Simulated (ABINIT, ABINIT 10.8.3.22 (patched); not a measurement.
**A GW run on LiCl (Fm-3m) in ABINIT, with inputs changed**

Aim: change inputs of a GW run on LiCl (Fm-3m) and see what moves.

Main program and level: ABINIT 10.8.3.22 (patched build); LDA and many-body steps on it, plane waves.

The database entry behind the starting cell differs from later determinations by our own check (0.1 to 0.3 % short, probably kX units), so it need not match the best structure at ambient conditions.

## (1) The structure

It takes space group Fm-3m (No. 225, cubic). Conventional cell: a = 5.130 Å, b = 5.130 Å, c = 5.130 Å, α = 90.00°, β = 90.00°, γ = 90.00°. Nearest to Li lie 6 Cl at 2.56 Å. Cl has 6 Li at 2.56 Å nearest. Farther neighbours and most contacts between anions are not listed.

The cell and positions come from the Crystallography Open Database and are kept as given unless a step says otherwise.

## (2) Screening, 4×4×4 mesh, 77 bands, screening to 152.4 eV

This step: ABINIT 10.8.3.22 (patched build); RPA screening on LDA, plane waves, norm-conserving pseudopotentials.

The RPA dielectric matrix is built and inverted for each q.

Contents of run.abi:

```
acell 3*1.0 Angstrom
rprim 
  0.000000000000 2.564770000000 2.564770000000
  2.564770000000 0.000000000000 2.564770000000
  2.564770000000 2.564770000000 -0.000000000000
ntypat 2
znucl 3 17
natom 2
typat 1 2
xred 
  0.000000000000 0.000000000000 0.000000000000
  0.500000000000 0.500000000000 0.500000000000
pp_dirpath "pseudos"
pseudos "Li.upf, Cl.upf"
ecut 33
ngkpt 4 4 4
nshiftk 1
shiftk 0 0 0
kptopt 1
chksymbreak 0
istwfk *1
occopt 1
irdwfk 1
optdriver 3
nband 77
ecuteps 5.6
inclvkb 2
awtr 1
symchi 1
indata_prefix "in"
outdata_prefix "out"
tmpdata_prefix "tmp"
```

On the command line:

```console
$ abinit run.abi > log
```

The program printed:

```text
.Version 10.8.3.22 of ABINIT. v10.8.2 released Aug 2026.

 Symmetries : space group Fm -3 m (#225); Bravais cF (face-center cubic)
[... echo of the input left out ...]
== DATASET  1 ==================================================================
-   mpi_nproc: 1, omp_nthreads: -1 (-1 if OMP is not activated)

--- !DatasetInfo
iteration_state: {dtset: 1, }
dimensions: {natom: 2, nkpt: 8, mband: 77, nsppol: 1, nspinor: 1, nspden: 1, mpw: 2085, }
cutoff_energies: {ecut:  33.0, pawecutdg:  -1.0, }
electrons: {nelect:   1.00000000E+01, charge:   0.00000000E+00, occopt:   1.00000000E+00, tsmear:   1.00000000E-02, }

 SCREENING: Calculation of the susceptibility and dielectric matrices

 Based on a program developped by R.W. Godby, V. Olevano, G. Onida, and L. Reining.
 Incorporated in ABINIT by V. Olevano, G.-M. Rignanese, and M. Torrent.
.Using double precision arithmetic ; gwpc =  8

[... cell and pseudopotentials left out ...]
--------------------------------------------------------------------------------

 ==== K-mesh for the wavefunctions ====
 Number of points in the irreducible wedge :     8
[... list of points left out ...]
 Together with 48 symmetry operations and time-reversal symmetry
 yields    64 points in the full Brillouin Zone.

 ==== Q-mesh for the screening function ====
 Number of points in the irreducible wedge :     8
[... list of points left out ...]
 Together with 48 symmetry operations and time-reversal symmetry
 yields    64 points in the full Brillouin Zone.

 setmesh: FFT mesh size selected  =    25x   25x   25
          total number of points  =        15625

 vcoul_init : cutoff-mode = AUXILIARY_FUNCTION
 q-points for optical limit:   1
     1)      0.000010    0.000020    0.000030

- screening: taking advantage of time-reversal symmetry
- Maximum band index for partially occupied states nbvw = 5
- Remaining bands to be divided among processors   nbcw = 72
- Number of bands treated by each node ~72

 Number of electrons calculated from density =   10.0000; Expected =   10.0000
 average of density, n =  0.043917
 r_s =    1.7583
 omega_plasma =   20.2148 [eV]

 calculating chi0 at frequencies [eV] :
  1    0.000000E+00    0.000000E+00
  2    0.000000E+00    2.021481E+01

--------------------------------------------------------------------------------
  q-point number  1        q = ( 0.000000, 0.000000, 0.000000) [r.l.u.]
--------------------------------------------------------------------------------
[... chi0 elements left out ...]
 For q-point:  0.000010 0.000020 0.000030
  dielectric constant =   2.9966
  dielectric constant without local fields =   3.5117

  Average fulfillment of the sum rule on Im[epsilon] for q-point    1 :     75.04  [%]
[... wings left out ...]
  q-point number  2        q = ( 0.250000, 0.000000, 0.000000) [r.l.u.]
--------------------------------------------------------------------------------
[... chi0 elements left out ...]
  Average fulfillment of the sum rule on Im[epsilon] for q-point    2 :     82.80  [%]

 [... 6 further q-points ...]
```

The job ended after 13 s (1 MPI rank of Arm Neoverse V2, shared host; peak memory 0.23 GiB).

Numbers from this step:

```
ε∞ with local fields, on this mesh, along the program's q direction : 2.997
the same without local fields                                       : 3.512
plasma frequency                                                    : 20.21 eV
plane waves in the screening matrix                                 : 137
```

Local fields lower ε∞ by 15 %. On a Γ-centred mesh this coarse the value itself is usually too large, while a short band sum pulls it down.

## (3) Base

The self-energy is evaluated for the states that the input lists, and the levels follow from it, in one-shot runs by the linearised quasiparticle equation.

This step: G0W0 on LDA, plane waves, norm-conserving pseudopotentials.

Changes to run.abi since step 2:

```diff
@@ -23,8 +23,15 @@
 irdwfk 1
-optdriver 3
+optdriver 4
 nband 77
+gwcalctyp 0
+ecutsigx 33
+symsigma 1
+nkptgw 1
+kptgw 
+  0.0000000000 0.0000000000 0.0000000000
+bdgw 
+  3 9
 ecuteps 5.6
-inclvkb 2
-awtr 1
-symchi 1
+irdscr 1
+ppmodel 1
 indata_prefix "in"
```

On the command line:

```console
$ abinit run.abi > log
```

The program printed:

```text
.Version 10.8.3.22 of ABINIT. v10.8.2 released Aug 2026.

 Symmetries : space group Fm -3 m (#225); Bravais cF (face-center cubic)
[... echo of the input left out ...]
== DATASET  1 ==================================================================
-   mpi_nproc: 1, omp_nthreads: -1 (-1 if OMP is not activated)

--- !DatasetInfo
iteration_state: {dtset: 1, }
dimensions: {natom: 2, nkpt: 8, mband: 77, nsppol: 1, nspinor: 1, nspden: 1, mpw: 2085, }
cutoff_energies: {ecut:  33.0, pawecutdg:  -1.0, }
electrons: {nelect:   1.00000000E+01, charge:   0.00000000E+00, occopt:   1.00000000E+00, tsmear:   1.00000000E-02, }

 SIGMA: Calculation of the GW corrections

 Based on a program developped by R.W. Godby, V. Olevano, G. Onida, and L. Reining.
 Incorporated in ABINIT by V. Olevano, G.-M. Rignanese, and M. Torrent.
.Using double precision arithmetic ; gwpc =  8

[... cell and pseudopotentials left out ...]
--------------------------------------------------------------------------------

 ==== K-mesh for the wavefunctions ====
 Number of points in the irreducible wedge :     8
[... list of points left out ...]
 Together with 48 symmetry operations and time-reversal symmetry
 yields    64 points in the full Brillouin Zone.

 ==== Q-mesh for screening function ====
 Number of points in the irreducible wedge :     8
[... list of points left out ...]
 Together with 48 symmetry operations and time-reversal symmetry
 yields    64 points in the full Brillouin Zone.

 vcoul_init : cutoff-mode = AUXILIARY_FUNCTION
 q-points for optical limit:   1
     1)      0.000010    0.000020    0.000030
 setmesh: FFT mesh size selected  =    36x   36x   36
          total number of points  =        46656

 Number of electrons calculated from density =   10.0000; Expected =   10.0000
 average of density, n =  0.043917
 r_s =    1.7583
 omega_plasma =   20.2148 [eV]

 === KS Band Gaps ===
  >>>> For spin  1
   Minimum direct gap =   5.9890 [eV], located at k-point      :   0.0000  0.0000  0.0000
   Fundamental gap    =   5.9890 [eV], Top of valence bands at :   0.0000  0.0000  0.0000
                                       Bottom of conduction at :   0.0000  0.0000  0.0000
 SIGMA fundamental parameters:
 PLASMON POLE MODEL  1
 number of plane-waves for SigmaX                 2085
 number of plane-waves for SigmaC and W            137
 number of plane-waves for wavefunctions          2085
 number of bands                                    77
 number of independent spin polarizations            1
 number of spinorial components                      1
 number of k-points in IBZ                           8
 number of q-points in IBZ                           8
 number of symmetry operations                      48
 number of k-points in BZ                           64
 number of q-points in BZ                           64
 number of frequencies for dSigma/dE                 9
 frequency step for dSigma/dE [eV]                0.25
 number of omega for Sigma on real axis              0
 max omega for Sigma on real axis  [eV]           0.00
 zcut for avoiding poles [eV]                     0.10

 EPSILON^-1 parameters (SCR file):
 dimension of the eps^-1 matrix on file            137
 dimension of the eps^-1 matrix used               137
 number of plane-waves for wavefunctions          2085
 number of bands                                    77
 number of q-points in IBZ                           8
 number of frequencies                               2
 number of real frequencies                          1
 number of imag frequencies                          1

 matrix elements of self-energy operator (all in [eV])

 Perturbative Calculation

--- !SelfEnergy_ee
iteration_state: {dtset: 1, }
kpoint     : [   0.000,    0.000,    0.000, ]
spin       : 1
KS_gap     :    5.989
QP_gap     :    8.896
Delta_QP_KS:    2.907
data: !SigmaeeData |
     Band     E0 <VxcDFT>   SigX SigC(E0)      Z dSigC/dE  Sig(E)    E-E0       E
        3   0.082 -14.528 -18.906   2.176   0.801  -0.249 -16.291  -1.763  -1.680
        4   0.082 -14.528 -18.906   2.176   0.801  -0.249 -16.291  -1.763  -1.680
        5   0.082 -14.528 -18.906   2.176   0.801  -0.249 -16.291  -1.763  -1.680
        6   6.071  -9.728  -4.830  -3.540   0.842  -0.187  -8.584   1.144   7.215
        7  11.664  -9.876  -4.327  -3.766   0.832  -0.202  -8.393   1.482  13.147
        8  11.664  -9.876  -4.327  -3.766   0.832  -0.202  -8.393   1.482  13.147
        9  11.664  -9.876  -4.327  -3.766   0.832  -0.202  -8.393   1.482  13.147

== END DATASET(S) ==============================================================
================================================================================

 -outvars: echo values of variables after computation  --------
           etotal      0.0000000000E+00
            nband          77
             nkpt           8
          spgroup         225
 [... the other variables as echoed above ...]

 Calculation completed.
```

The job ended after 4.8 s (1 MPI rank; peak memory 0.24 GiB).

This step gave:

```
G0W0 gap on the points computed              : 8.895 eV
starting gap on the mesh                     : 5.989 eV
k of the valence top                         : 0, 0, 0
k of the conduction bottom                   : 0, 0, 0
Z at the valence top                         : 0.801
Z at the conduction bottom                   : 0.842
least direct G0W0 gap on the computed points : 8.895 eV
```

The gap on the mesh goes from 5.99 eV to 8.89 eV, a correction of +2.91 eV.

## (4) Coulomb singularity

Changes to run.abi since step 3:

```diff
@@ -36,2 +36,3 @@
 ppmodel 1
+gw_icutcoul 3
 indata_prefix "in"
```

On the command line:

```console
$ abinit run.abi > log
```

The program printed:

```text
.Version 10.8.3.22 of ABINIT. v10.8.2 released Aug 2026.

 Symmetries : space group Fm -3 m (#225); Bravais cF (face-center cubic)
[... echo of the input left out ...]
== DATASET  1 ==================================================================
-   mpi_nproc: 1, omp_nthreads: -1 (-1 if OMP is not activated)

--- !DatasetInfo
iteration_state: {dtset: 1, }
dimensions: {natom: 2, nkpt: 8, mband: 77, nsppol: 1, nspinor: 1, nspden: 1, mpw: 2085, }
cutoff_energies: {ecut:  33.0, pawecutdg:  -1.0, }
electrons: {nelect:   1.00000000E+01, charge:   0.00000000E+00, occopt:   1.00000000E+00, tsmear:   1.00000000E-02, }

 SIGMA: Calculation of the GW corrections

 Based on a program developped by R.W. Godby, V. Olevano, G. Onida, and L. Reining.
 Incorporated in ABINIT by V. Olevano, G.-M. Rignanese, and M. Torrent.
.Using double precision arithmetic ; gwpc =  8

[... cell and pseudopotentials left out ...]
--------------------------------------------------------------------------------

 ==== K-mesh for the wavefunctions ====
 Number of points in the irreducible wedge :     8
[... list of points left out ...]
 Together with 48 symmetry operations and time-reversal symmetry
 yields    64 points in the full Brillouin Zone.

 ==== Q-mesh for screening function ====
 Number of points in the irreducible wedge :     8
[... list of points left out ...]
 Together with 48 symmetry operations and time-reversal symmetry
 yields    64 points in the full Brillouin Zone.

 vcoul_init : cutoff-mode = CRYSTAL
 q-points for optical limit:   1
     1)      0.000010    0.000020    0.000030
 setmesh: FFT mesh size selected  =    36x   36x   36
          total number of points  =        46656

 Number of electrons calculated from density =   10.0000; Expected =   10.0000
[...]
number of q-points in BZ                           64
 number of frequencies for dSigma/dE                 9
 frequency step for dSigma/dE [eV]                0.25
 number of omega for Sigma on real axis              0
 max omega for Sigma on real axis  [eV]           0.00
 zcut for avoiding poles [eV]                     0.10

 EPSILON^-1 parameters (SCR file):
 dimension of the eps^-1 matrix on file            137
 dimension of the eps^-1 matrix used               137
 number of plane-waves for wavefunctions          2085
 number of bands                                    77
 number of q-points in IBZ                           8
 number of frequencies                               2
 number of real frequencies                          1
 number of imag frequencies                          1

 matrix elements of self-energy operator (all in [eV])

 Perturbative Calculation

--- !SelfEnergy_ee
iteration_state: {dtset: 1, }
kpoint     : [   0.000,    0.000,    0.000, ]
spin       : 1
KS_gap     :    5.989
QP_gap     :    8.800
Delta_QP_KS:    2.811
data: !SigmaeeData |
     Band     E0 <VxcDFT>   SigX SigC(E0)      Z dSigC/dE  Sig(E)    E-E0       E
        3   0.082 -14.528 -18.454   2.025   0.806  -0.241 -16.060  -1.531  -1.449
        4   0.082 -14.528 -18.454   2.025   0.806  -0.241 -16.060  -1.531  -1.449
        5   0.082 -14.528 -18.454   2.025   0.806  -0.241 -16.060  -1.531  -1.449
        6   6.071  -9.728  -4.830  -3.390   0.848  -0.179  -8.449   1.280   7.351
        7  11.664  -9.876  -4.327  -3.616   0.837  -0.194  -8.257   1.618  13.283
        8  11.664  -9.876  -4.327  -3.616   0.837  -0.194  -8.257   1.618  13.283
        9  11.664  -9.876  -4.327  -3.616   0.837  -0.194  -8.257   1.618  13.283

== END DATASET(S) ==============================================================
================================================================================

 -outvars: echo values of variables after computation  --------
           etotal      0.0000000000E+00
            nband          77
             nkpt           8
          spgroup         225
 [... the other variables as echoed above ...]

 Calculation completed.
```

Wall time 4.7 s (1 MPI rank); peak memory 0.24 GiB.

Numbers from this step:

* G0W0 gap on the points computed: 8.8 eV
* starting gap on the mesh: 5.989 eV
* k of the valence top: 0, 0, 0
* k of the conduction bottom: 0, 0, 0
* Z at the valence top: 0.806
* Z at the conduction bottom: 0.848
* least direct G0W0 gap on the computed points: 8.8 eV

Against G0W0 in ABINIT (4×4×4 mesh, 77 bands, screening to 152.4 eV, Godby-Needs plasmon pole), the gap moves by −0.095 eV.

## (5) Side by side

Times are wall times on 1 MPI rank of Arm Neoverse V2, shared host, good to a factor of about two. A run's time includes the screening step that it read.

```
                run   mesh  bands  screening cutoff (eV)  DFT gap (eV)  gap on the mesh (eV)  direct (eV)  ε∞ used  time
               base  4×4×4     77                  152.4         5.989                 8.895        8.895     3.00  18 s
Coulomb singularity  4×4×4     77                  152.4         5.989                 8.800        8.800     3.00  18 s
```

## (6) Results

```yaml
base: 8.895 eV
coulomb_singularity: 8.800 eV
known_limits: not at the basis limit; coarse k mesh
```

What this shows: Coulomb singularity: −0.095 eV against base (keys changed: gw_icutcoul). Bands and cutoff are finite, so the gap is not at the basis limit. The miss can reach some tenths of an eV and take either sign; the mesh is an error of its own. In the G0W0 runs levels were corrected at 1 k point alone, so a gap called «on the mesh» is the least over those, and an edge elsewhere would be missed. The 4×4×4 mesh is coarse for this cell, which bears on the long-range parts of exchange and screening.

[Paths, hosts, dates, memory and timing lines, banners, echoed tables and standing remarks are left out of the program output.]

[Logs are printed without paths, hosts, clocks, repeated set-up lines and the standing remarks that a program may print on its own settings, such as how far it seeks lower states.]

[Runs of the session that timed out or met a known fault of the program may be left out.]

[Hosts, paths, dates, database ids (printed as entryN), source tags and the programs' standing remarks are cut or masked in the printed files.]

[G0W0 gaps are taken among the corrected bands and points alone; a level outside them can change the order at an edge.]

[Where the unnamed code stands beside ABINIT at settings called matched, ABINIT's density can come from a denser mesh and the files from another edition; pairs whose starting gaps differed by over 0.03 eV were left out, so agreement reads better than it is.]
